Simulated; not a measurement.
# The vacancy V_S in Li2S (Fm-3m) at charge +1, part 2 of 2

One charge state (+1) of a vacancy in Li2S (Fm-3m), run in a cell of 192 host atoms with 1 S taken out.

Plane-wave PAW DFT, PBEsol and HSE06 form with 0.3 exact exchange; relaxation and single points of a defect supercell at fixed charge in a uniform background.

So far. Step 3 (Single point): Under PBEsol at the zone centre alone, the highest filled state is spin up, spread over 13 of 191 atoms, and the lowest empty one, 1.01 eV above it, is spin down, spread over 16 of 191 atoms. Step 4 (Relaxing the atoms, HSE06 form with 0.3 exact exchange): The largest force component ends at 0.0126 eV/Å, within the tolerance of 0.03 eV/Å.

In doubt: a hybrid run on one k-point, which bears on gaps, levels and energies.

### Step 5. Single point on the relaxed structure

Level of this step: plane-wave PAW DFT, HSE06 form with 0.3 exact exchange; single point of a supercell at fixed charge in a uniform background.

Exact exchange opens the gap and lessens the self-interaction that spreads bound carriers; this run is a single point that starts from the saved hybrid relaxation. This run also reports how far each state near the gap is spread, and the spin density at the nuclei.

qp1_M1.hyb/input.yaml reads:

```yaml
crystal:
  checkpoint: "../qp1_M1.hrelax.run"
  host: checkpoint
total_charge: 1
basis:
  ecutwfc: 420
  xc_grid: 2
hamiltonian:
  xc: { preset: hse06, exx: 0.3 }
kpoints:
  mp_grid: { grid: [1, 1, 1] }
magnetization:
  spin_polarized: true
  initial_magnetization: 1
  spin_locking: { lock_magnetization: hard }
scf:
  occupations: { method: fermi_dirac, width: 0.01 }
  max_iter: 100
output:
  forces: true
  charged_corrections:
    epsilon: 3.96
    static_epsilon: 7.46
    defect_position: [0.5, 0.5, 0.5]
  eigenvalues: true
  eigenstates: { localisation: true }
  efg: {}
checkpoint:
  read: "../qp1_M1.hrelax.run"
  write: "../qp1_M1.hyb.run"
  compress: false
  write_wavefunctions: false
  write_every: 100000
```

Command:

```console
$ dft run input.yaml --threads 32 --pin off --max-ram 131891MiB --backend cuda --events-out ev --progress --plain --runs-dir out
```

Numbers of over 12 decimals in the logs are rounded to 6 here.

The log of the run:

```text
[...]
Warning: checkpoint.read: where the exact-exchange loop starts from the saved orbitals it accepts no state on its first cycle, because this run fills its levels by another recipe than the state's run did (scf.occupations, or the total moment that [...]
[...]
Crystal: 191 atoms, lattice volume = 2893.281 Å³
Basis set: ecut = 420 eV, 56833 PW (Γ), exchange–correlation on 216×216×216 points (8 copies of the dense FFT grid, shifted against one another)
Bands: 572, of which v1, the nominal top of the filled ones, is band 381 counted from 1 (380 counted from 0)
Symmetry: 1 space group operations
[...]
k-points: 1
[...]
Stability of the state it starts from, as read at its close in the collinear treatment: not read, because the functional holds exact exchange (a hybrid, or Hartree-Fock), whose exchange loop this test does not read (fock_operator); its run was given moments
[...]
SCF 2 converged in 5 iterations: F = -83355.757706 eV  dr2 = 5.47e-11
[...]
Magnetization: 1.0000 μB (381.0000 up, 380.0000 down)
Absolute magnetization: 1.0482 μB (∫|ρ↑−ρ↓|, with the PAW one-centre terms)
[...]
Per-site moments (μB) at R_I (Å): [(1.537275030881775e-5, 1.009504), (5.690788008997572e-7, 1.007617), (1.4953316418558277e-6, 1.007077), [... 6 left out ...]
Free energy (F): -83355.757706 eV
[...]
Internal energy: -83355.757706 eV  (E = F + TS)
E sigma→0 (E₀):  -83355.757706 eV
Fermi energy:    4.294076 (↑ 4.806443, ↓ 3.347046) eV
[...]
--- Forces (eV/Å), atoms counted from 1 ---
  atom   1  Li    -0.00606095     0.00303714     0.00004985
  atom   2  Li    -0.00006043    -0.00213818     0.00175447
  [... 4 atoms left out ...]
  [... 185 more lines of this table ...]
  max |Σ_I F_I| component: 4.81e-5 eV/Å
[...]
E_corr1          = +0.368527  (monopole, q²α_M/2εL)
[...]
--- Band table (eV) ---
[...]
```

It took 35 s on 1 × NVIDIA GB200 with 32 threads of Arm Neoverse V2, shared host; peak memory 4.2 GiB.

Reading the cycles: dr2 is the Hartree energy of the density residual (eV), the measure of convergence; HF is the Harris–Foulkes estimate of the energy, which meets the free energy F at convergence.

Under HSE06 form with 0.3 exact exchange at the zone centre alone the largest force component on this structure is 0.01 eV/Å.

Under HSE06 form with 0.3 exact exchange at the zone centre alone, the highest filled state is spin up, spread over 12 of 191 atoms, and the lowest empty one, 1.63 eV above it, is spin down, spread over 14 of 191 atoms.

The largest moments in the atoms' spheres: Li64 0.01, Li67 0.01, Li112 0.01, Li116 0.01, Li125 0.01, Li80 0.01 μB.

Contact couplings A = (2/3) μ0 ge μB gN μN ρs / (2S h), for each element's most abundant magnetic isotope:

```csv
atom,isotope,distance from the centre (Å),contact spin density (e/Å³),A (MHz)
Li64,7Li,2.63,0.0324,8.3
Li67,7Li,2.63,0.0310,8.0
Li112,7Li,2.63,0.0308,7.9
Li125,7Li,2.63,0.0306,7.9
Li116,7Li,2.64,0.0305,7.9
```

### Step 6. Summary of results

```
charge                                                                                            : +1
total moment                                                                                      : 1.00 μB, locked in the input
energy gained in the first finished relaxation of this state as set up                            : 1.49 eV, from the randomly displaced start
largest displacement from the ideal sites (PBEsol)                                                : 0.19 Å
atoms nearest to the centre (PBEsol)                                                              : Li 2.63, Li 2.63, Li 2.63, Li 2.63, Li 2.64, Li 2.64, Li 2.64, Li 2.64 Å
highest filled state at the first k-point (PBEsol, zone centre alone)                             : spin up, spread over 13 of 191 atoms
lowest empty state at the first k-point (PBEsol, zone centre alone)                               : 1.01 eV above it, spin down, spread over 16 of 191 atoms
largest moment in an atom's sphere (PBEsol, zone centre alone)                                    : 0.02 μB on Li64, 2.6 Å from the centre; 7 or more others come within a tenth of that
largest contact hyperfine coupling (PBEsol, zone centre alone)                                    : 9.3 MHz (7Li, Li64)
highest filled state at the first k-point (HSE06 form with 0.3 exact exchange, zone centre alone) : spin up, spread over 12 of 191 atoms
lowest empty state at the first k-point (HSE06 form with 0.3 exact exchange, zone centre alone)   : 1.63 eV above it, spin down, spread over 14 of 191 atoms
largest moment in an atom's sphere (HSE06 form with 0.3 exact exchange, zone centre alone)        : 0.01 μB on Li64, 2.6 Å from the centre; 7 or more others come within a tenth of that
largest contact hyperfine coupling (HSE06 form with 0.3 exact exchange, zone centre alone)        : 8.3 MHz (7Li, Li64)
```

At charge +1 the cell relaxes by 1.49 eV from its start (a figure that depends in part on that start) in its first finished relaxation; after the last one (PBEsol) atoms stand up to 0.19 Å from the ideal sites; at the first k-point (PBEsol, zone centre alone) the highest filled state is spread over 13 of 191 atoms and the lowest empty one lies 1.01 eV above it. The energy fell by 1.486 eV from the randomly displaced start; against the sites as typed, Li128 ends farthest off, by 0.19 Å. The forces under HSE06 form with 0.3 exact exchange were under the tolerance (0.03 eV/Å) from the start, so no atom moved. Keep in mind (PBEsol results): PBEsol makes the gap too small and tends to spread out bound carriers.

[Logs are printed without paths, hosts, clocks, repeated set-up lines and the standing remarks that a program may print on its own settings, such as how far it seeks lower states.]

[Hosts, paths, dates, database ids (printed as entryN), source tags and the programs' standing remarks are cut or masked in the printed files.]

[A defect's name tells the site on which it was built; relaxed atoms can leave that site.]

[For some hosts the program warned that the k-mesh of the response run may be too coarse for force constants and the static dielectric constant; such warnings are not shown here.]
